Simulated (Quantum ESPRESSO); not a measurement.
# GaN (2H polytype, cell built by hand): band edges, effective masses and transport

Aim: where do the bands of GaN (2H polytype, cell built by hand) have their extrema, how heavy are electrons and holes, and what Seebeck coefficient follows?

Method: DFT PBEsol, scalar-relativistic, plane waves, GBRV ultrasoft pseudopotentials, in Quantum ESPRESSO 7.5.

**Measured values to reproduce.**

For GaN, wurtzite (bulk w-GaN, literature), “Vacancy defect in bulk and at (10overline10) surface of GaN: A combined first-principles theoretical and experimental analysis” (2017, arxiv:1710.05670) quotes earlier work: lattice constant a (a, Expt. column of Table I) 3.189 Å; lattice constant c (c, Expt. column of Table I) 5.186 Å.

“Thermoelectric Properties of GaN with Carrier Concentration Modulation: An Experimental and Theoretical Investigation” (2020, arxiv:2008.11387) quotes from earlier work for GaN, wurtzite (bulk crystal): band gap (direct gap at Gamma, literature experimental value) 3.4 eV [Rounded literature gap quoted in passing in the theory part; sample, method and …].

“Studying electronic properties in GaN without electrical contacts using γ-γ vs e−-γ Perturbed Angular Correlations” (2019, pmc:6823545) quotes from earlier work for GaN, wurtzite (bulk crystal): effective mass (electron, conduction band minimum, earlier experiment) 0.2 m_e [Cited literature value; slight anisotropy neglected; sample and temperature not stated].

## (1) Set-up

Symmetry: P6_3mc, No. 186, hexagonal system. Conventional cell: a = 3.189 Å, b = 3.189 Å, c = 5.208 Å, α = 90.00°, β = 90.00°, γ = 120.00°. Ga has 4 N at 1.95 Å nearest. Nearest to N lie 4 Ga at 1.95 Å. Farther neighbours and most contacts between anions are not listed.

## (2) A first look on a coarse mesh

A cheap first run: it tells metal from semiconductor and sets the mesh and the occupations of what follows.

probe.in reads:

```
&CONTROL
  calculation = 'scf'
  prefix      = 'x'
  outdir      = './tmp'
  pseudo_dir  = './pseudo'
  tprnfor     = .true.
  tstress     = .true.
  verbosity   = 'high'
/
&SYSTEM
  ibrav       = 0
  nat         = 4
  ntyp        = 2
  ecutwfc     = 45.0
  ecutrho     = 270.0
  occupations = 'smearing'
  smearing    = 'gaussian'
  degauss     = 0.01
/
&ELECTRONS
  conv_thr         = 1.0d-07
  mixing_beta      = 0.7
  electron_maxstep = 100
/
ATOMIC_SPECIES
 Ga     69.7230  Ga.upf
 N      14.0070  N.upf
CELL_PARAMETERS angstrom
     3.189000000    0.000000000    0.000000000
    -1.594500000    2.761755000    0.000000000
     0.000000000    0.000000000    5.207615000
ATOMIC_POSITIONS crystal
 Ga     0.333333000   0.666667000   0.000000000
 Ga     0.666667000   0.333333000   0.500000000
 N      0.333333000   0.666667000   0.375000000
 N      0.666667000   0.333333000   0.875000000
K_POINTS automatic
 6 6 4 0 0 0
```

On the command line:

```
> OMP_NUM_THREADS=1 mpirun -n 4 pw.x -nk 4 -in probe.in > probe.out
```

The log of the run:

```text
Program PWSCF v.7.5

     This program is part of the open-source Quantum ESPRESSO suite
     for quantum simulation of materials; please cite
         "P. Giannozzi et al., J. Phys.:Condens. Matter 21 395502 (2009);
         "P. Giannozzi et al., J. Phys.:Condens. Matter 29 465901 (2017);
         "P. Giannozzi et al., J. Chem. Phys. 152 154105 (2020);
     in publications or presentations arising from this work. More details at

     Message from routine setup:
     using ibrav=0 with symmetry is DISCOURAGED, use correct ibrav instead

     G-vector sticks info
     --------------------
     sticks:   dense  smooth     PW     G-vecs:    dense   smooth      PW
     Sum         673     451    139                23223    12553    2177

     Using Slab Decomposition

     bravais-lattice index     =            0
     lattice parameter (alat)  =       6.0263  a.u.
     unit-cell volume          =     309.5103 (a.u.)^3
     number of atoms/cell      =            4
     number of atomic types    =            2
     number of electrons       =        48.00
     number of Kohn-Sham states=           29
     kinetic-energy cutoff     =      45.0000  Ry
     charge density cutoff     =     270.0000  Ry
     scf convergence threshold =      1.0E-07
     mixing beta               =       0.7000
     number of iterations used =            8  plain     mixing
     Exchange-correlation= SLA  PW   PSX  PSC
                           (   1   4  10   8   0   0   0)

     celldm(1)=   6.026337  celldm(2)=   0.000000  celldm(3)=   0.000000
     celldm(4)=   0.000000  celldm(5)=   0.000000  celldm(6)=   0.000000

     crystal axes: (cart. coord. in units of alat)
               a(1) = (   1.000000   0.000000   0.000000 )
               a(2) = (  -0.500000   0.866025   0.000000 )
               a(3) = (   0.000000   0.000000   1.632993 )

     reciprocal axes: (cart. coord. in units 2 pi/alat)
               b(1) = (  1.000000  0.577350 -0.000000 )
               b(2) = (  0.000000  1.154701  0.000000 )
               b(3) = (  0.000000 -0.000000  0.612372 )

     PseudoPot. # 1 for Ga read from file:
     ./pseudo/Ga.upf
     Pseudo is Ultrasoft + core correction, Zval = 19.0
     Using radial grid of  871 points,  6 beta functions with:
                l(1) =   0
                l(2) =   0
                l(3) =   1
                l(4) =   1
                l(5) =   2
                l(6) =   2
     Q(r) pseudized with  8 coefficients,  rinner =    1.250   1.250   1.250
                                                       1.250   1.250

     PseudoPot. # 2 for N  read from file:
     ./pseudo/N.upf
     Pseudo is Ultrasoft + core correction, Zval =  5.0
     Using radial grid of  729 points,  4 beta functions with:
                l(1) =   0
                l(2) =   0
                l(3) =   1
                l(4) =   1
     Q(r) pseudized with  8 coefficients,  rinner =    0.900   0.900   0.900

     atomic species   valence    mass     pseudopotential
     Ga               19.00    69.72300     Ga( 1.00)
     N                 5.00    14.00700     N ( 1.00)

     12 Sym. Ops. (no inversion) found ( 6 have fractional translation)

                                    s                        frac. trans.

      isym =  1     identity

 cryst.   s( 1) = (     1          0          0      )
                  (     0          1          0      )
                  (     0          0          1      )

 cart.    s( 1) = (  1.0000000  0.0000000  0.0000000 )
                  (  0.0000000  1.0000000  0.0000000 )
                  (  0.0000000  0.0000000  1.0000000 )

      isym =  2     180 deg rotation - cart. axis [0,0,1]

 cryst.   s( 2) = (    -1          0          0      )    f =(  0.0000000 )
                  (     0         -1          0      )       (  0.0000000 )
                  (     0          0          1      )       (  0.5000000 )

 cart.    s( 2) = ( -1.0000000  0.0000000  0.0000000 )    f =(  0.0000000 )
                  (  0.0000000 -1.0000000  0.0000000 )       (  0.0000000 )
                  (  0.0000000  0.0000000  1.0000000 )       (  0.8164966 )

      isym =  3      60 deg rotation - cryst. axis [0,0,1]

 cryst.   s( 3) = (     1          1          0      )    f =(  0.0000010 )
                  (    -1          0          0      )       (  0.0000000 )
                  (     0          0          1      )       (  0.5000000 )

 cart.    s( 3) = (  0.5000000 -0.8660254  0.0000000 )    f =(  0.0000010 )
                  (  0.8660254  0.5000000  0.0000000 )       (  0.0000000 )
                  (  0.0000000  0.0000000  1.0000000 )       (  0.8164966 )

      isym =  4      60 deg rotation - cryst. axis [0,0,-1]

 cryst.   s( 4) = (     0         -1          0      )    f =(  0.0000000 )
                  (     1          1          0      )       ( -0.0000010 )
                  (     0          0          1      )       (  0.5000000 )

 cart.    s( 4) = (  0.5000000  0.8660254  0.0000000 )    f =(  0.0000005 )
                  ( -0.8660254  0.5000000  0.0000000 )       ( -0.0000009 )
                  (  0.0000000  0.0000000  1.0000000 )       (  0.8164966 )

      isym =  5     120 deg rotation - cryst. axis [0,0,1]

 cryst.   s( 5) = (     0          1          0      )
                  (    -1         -1          0      )
                  (     0          0          1      )

 cart.    s( 5) = ( -0.5000000 -0.8660254  0.0000000 )
                  (  0.8660254 -0.5000000  0.0000000 )
                  (  0.0000000  0.0000000  1.0000000 )

      isym =  6     120 deg rotation - cryst. axis [0,0,-1]

 cryst.   s( 6) = (    -1         -1          0      )
                  (     1          0          0      )
                  (     0          0          1      )

 cart.    s( 6) = ( -0.5000000  0.8660254  0.0000000 )
                  ( -0.8660254 -0.5000000  0.0000000 )
                  (  0.0000000  0.0000000  1.0000000 )

      isym =  7     inv. 180 deg rotation - cart. axis [0,1,0]

 cryst.   s( 7) = (     1          0          0      )    f =(  0.0000010 )
                  (    -1         -1          0      )       (  0.0000000 )
                  (     0          0          1      )       (  0.5000000 )

 cart.    s( 7) = (  1.0000000  0.0000000  0.0000000 )    f =(  0.0000010 )
                  (  0.0000000 -1.0000000  0.0000000 )       (  0.0000000 )
                  (  0.0000000  0.0000000  1.0000000 )       (  0.8164966 )

      isym =  8     inv. 180 deg rotation - cart. axis [1,0,0]

 cryst.   s( 8) = (    -1          0          0      )
[...]
k = 0.0000-0.5774 0.1531 (  1568 PWs)   bands (ev):

[...]
occupation numbers
[...]
k = 0.0000-0.5774-0.3062 (  1556 PWs)   bands (ev):

[...]
occupation numbers
[...]
k = 0.1667 0.2887 0.0000 (  1575 PWs)   bands (ev):

[...]
occupation numbers
[...]
k = 0.1667 0.2887 0.1531 (  1586 PWs)   bands (ev):

[...]
occupation numbers
[...]
k = 0.1667 0.2887-0.3062 (  1584 PWs)   bands (ev):

[...]
occupation numbers
[...]
k = 0.1667 0.4811 0.0000 (  1569 PWs)   bands (ev):

[...]
occupation numbers
[...]
k = 0.1667 0.4811 0.1531 (  1576 PWs)   bands (ev):

[...]
occupation numbers
[...]
k = 0.1667 0.4811-0.3062 (  1564 PWs)   bands (ev):

[...]
15.9796  15.9797  18.6545  18.6545  19.6552

     occupation numbers
[...]
0.0000   0.0000   0.0000   0.0000   0.0000

          k = 0.3333 0.5774 0.0000 (  1572 PWs)   bands (ev):

[...]
15.6422  18.4056  18.4057  18.9574  20.3918

     occupation numbers
[...]
0.0000   0.0000   0.0000   0.0000   0.0000

          k = 0.3333 0.5774 0.1531 (  1563 PWs)   bands (ev):

[...]
16.3996  17.7540  17.7541  18.7336  19.8330

     occupation numbers
[...]
1.0000   1.0000   1.0000   1.0000   1.0000   1.0000   1.0000   1.0000
     1.0000   1.0000   1.0000   1.0000   1.0000   1.0000   1.0000   1.0000
     0.0000   0.0000   0.0000   0.0000   0.0000

          k = 0.3333 0.5774-0.3062 (  1596 PWs)   bands (ev):

   -81.8294 -81.8294 -81.8293 -81.8293 -81.8286 -81.8286  -4.1452  -4.1452
    -2.5917  -2.5917  -2.5760  -2.5760  -2.4374  -2.4374  -2.4116  -2.4116
    -0.6564  -0.6563   4.4891   4.4892   6.4653   6.4653   9.1723   9.1724
    16.9685  16.9685  17.8371  17.8371  19.6483

     occupation numbers
     1.0000   1.0000   1.0000   1.0000   1.0000   1.0000   1.0000   1.0000
     1.0000   1.0000   1.0000   1.0000   1.0000   1.0000   1.0000   1.0000
     1.0000   1.0000   1.0000   1.0000   1.0000   1.0000   1.0000   1.0000
     0.0000   0.0000   0.0000   0.0000   0.0000

     the Fermi energy is    11.6386 ev

!    total energy              =    -870.33924825 Ry
     estimated scf accuracy    <          3.9E-09 Ry
     smearing contrib. (-TS)   =      -0.00000000 Ry
     internal energy E=F+TS    =    -870.33924825 Ry

     The total energy is F=E-TS. E is the sum of the following terms:
     one-electron contribution =    -675.49665594 Ry
     hartree contribution      =     362.79621468 Ry
     xc contribution           =    -106.93054438 Ry
     ewald contribution        =    -450.70826262 Ry

     convergence has been achieved in   9 iterations

     Forces acting on atoms (cartesian axes, Ry/au):

     atom    1 type  1   force =     0.00000000    0.00000000   -0.00295632
     atom    2 type  1   force =     0.00000000    0.00000000   -0.00295632
     atom    3 type  2   force =     0.00000000   -0.00000000    0.00295632
     atom    4 type  2   force =     0.00000000    0.00000000    0.00295632
     The non-local contrib.  to forces
     atom    1 type  1   force =    -0.00000000    0.00000000   -0.00098441
     atom    2 type  1   force =     0.00000000    0.00000000   -0.00098441
     atom    3 type  2   force =     0.00000000   -0.00000000    0.01519544
     atom    4 type  2   force =     0.00000000    0.00000000    0.01519544
     The ionic contribution  to forces
     atom    1 type  1   force =     0.00004945   -0.00002868    0.20735745
     atom    2 type  1   force =    -0.00004945    0.00002868    0.20735745
     atom    3 type  2   force =     0.00004194   -0.00002432   -0.20735745
     atom    4 type  2   force =    -0.00004194    0.00002432   -0.20735745
     The local contribution  to forces
     atom    1 type  1   force =     0.00086807   -0.00050118   -0.20944283
     atom    2 type  1   force =    -0.00260420    0.00150354   -0.20948250
     atom    3 type  2   force =     0.00002140   -0.00001237    0.19523061
     atom    4 type  2   force =    -0.00006420    0.00003708    0.19530288
     The core correction contribution to forces
[...]
The Hubbard contrib.    to forces
     atom    1 type  1   force =     0.00000000    0.00000000    0.00000000
     atom    2 type  1   force =     0.00000000    0.00000000    0.00000000
     atom    3 type  2   force =     0.00000000    0.00000000    0.00000000
     atom    4 type  2   force =     0.00000000    0.00000000    0.00000000
     The SCF correction term to forces
     atom    1 type  1   force =     0.00000001   -0.00000000    0.00001476
     atom    2 type  1   force =    -0.00000002    0.00000001    0.00001476
     atom    3 type  2   force =     0.00000000   -0.00000000   -0.00000111
     atom    4 type  2   force =    -0.00000000    0.00000000   -0.00000111

     Total force =     0.005913     Total SCF correction =     0.000021

     Computing stress (Cartesian axis) and pressure

          total   stress  (Ry/bohr**3)                   (kbar)     P=      -17.60
  -0.00011836   0.00000000  -0.00000000          -17.41        0.00       -0.00
   0.00000000  -0.00011836  -0.00000000            0.00      -17.41       -0.00
  -0.00000000  -0.00000000  -0.00012220           -0.00       -0.00      -17.98

     kinetic stress (kbar)  21364.27     -0.00      0.00
                               -0.00  21364.28      0.00
                                0.00      0.00  21355.46

     local   stress (kbar)  -1779.21     -0.12     -0.00
                               -0.12  -1779.35      0.00
                               -0.00      0.00  -5127.42

     nonloc. stress (kbar)   9828.03     -0.00     -0.00
                                0.00   9828.03      0.00
                               -0.00      0.00   9826.40

     hartree stress (kbar)  56980.71     -0.00      0.00
                               -0.00  56980.71      0.00
                                0.00      0.00  58469.54

     exc-cor stress (kbar)  -6633.37      0.00     -0.00
                                0.00  -6633.37      0.00
                               -0.00      0.00  -6632.81

     corecor stress (kbar)  -7750.26     -0.00      0.00
                               -0.00  -7750.26     -0.00
                                0.00     -0.00  -7750.09

     ewald   stress (kbar) -72027.60      0.15      0.00
                                0.15 -72027.44      0.00
                                0.00      0.00 -70159.06

     hubbard stress (kbar)      0.00      0.00      0.00
                                0.00      0.00      0.00
                                0.00      0.00      0.00

     DFT-D   stress (kbar)      0.00      0.00      0.00
[...]
XDM     stress (kbar)      0.00      0.00      0.00
[...]
dft-nl  stress (kbar)      0.00      0.00      0.00
                                0.00      0.00      0.00
                                0.00      0.00      0.00

     TS-vdW  stress (kbar)      0.00      0.00      0.00
                                0.00      0.00      0.00
                                0.00      0.00      0.00

     MDB     stress (kbar)      0.00      0.00      0.00
                                0.00      0.00      0.00
                                0.00      0.00      0.00

     3D-RISM stress (kbar)      0.00      0.00      0.00
                                0.00      0.00      0.00
                                0.00      0.00      0.00

     Writing all to output data dir ./tmp/x.save/ :
     XML data file, charge density, pseudopotentials, collected wavefunctions

   JOB DONE.
```

Run time: 8.9 s. Hardware: 4 MPI ranks of Intel Xeon at 2.70GHz, shared host; peak memory 0.08 GiB.

A gap read on the k-mesh alone can miss the band edges.

This step gave:

| Quantity | Value |
| --- | --- |
| free energy | -11841.5687 eV |
| energy per atom | -2960.3922 eV |
| volume per atom | 11.47 Å³ |
| pressure | -1.76 GPa |
| gap on the ground-state mesh | 1.824 eV |

Force by atom:

| atom | x (eV/Å) | y (eV/Å) | z (eV/Å) | size |
| --- | --- | --- | --- | --- |
| Ga1 | 0.0000 | 0.0000 | -0.0760 | 0.0760 |
| Ga2 | 0.0000 | 0.0000 | -0.0760 | 0.0760 |
| N3 | 0.0000 | 0.0000 | 0.0760 | 0.0760 |
| N4 | 0.0000 | 0.0000 | 0.0760 | 0.0760 |

The cell starts stretched (-1.8 GPa), and the mesh shows a gap of 1.82 eV.

[end of part 1 of 7]

[Launcher and loader lines and one remark on files are left out of these logs.]

[Logs are printed without paths, hosts, clocks, repeated set-up lines and the standing remarks that a program may print on its own settings, such as how far it seeks lower states.]

[Hosts, paths, dates, database ids (printed as entryN), source tags and the programs' standing remarks are cut or masked in the printed files.]
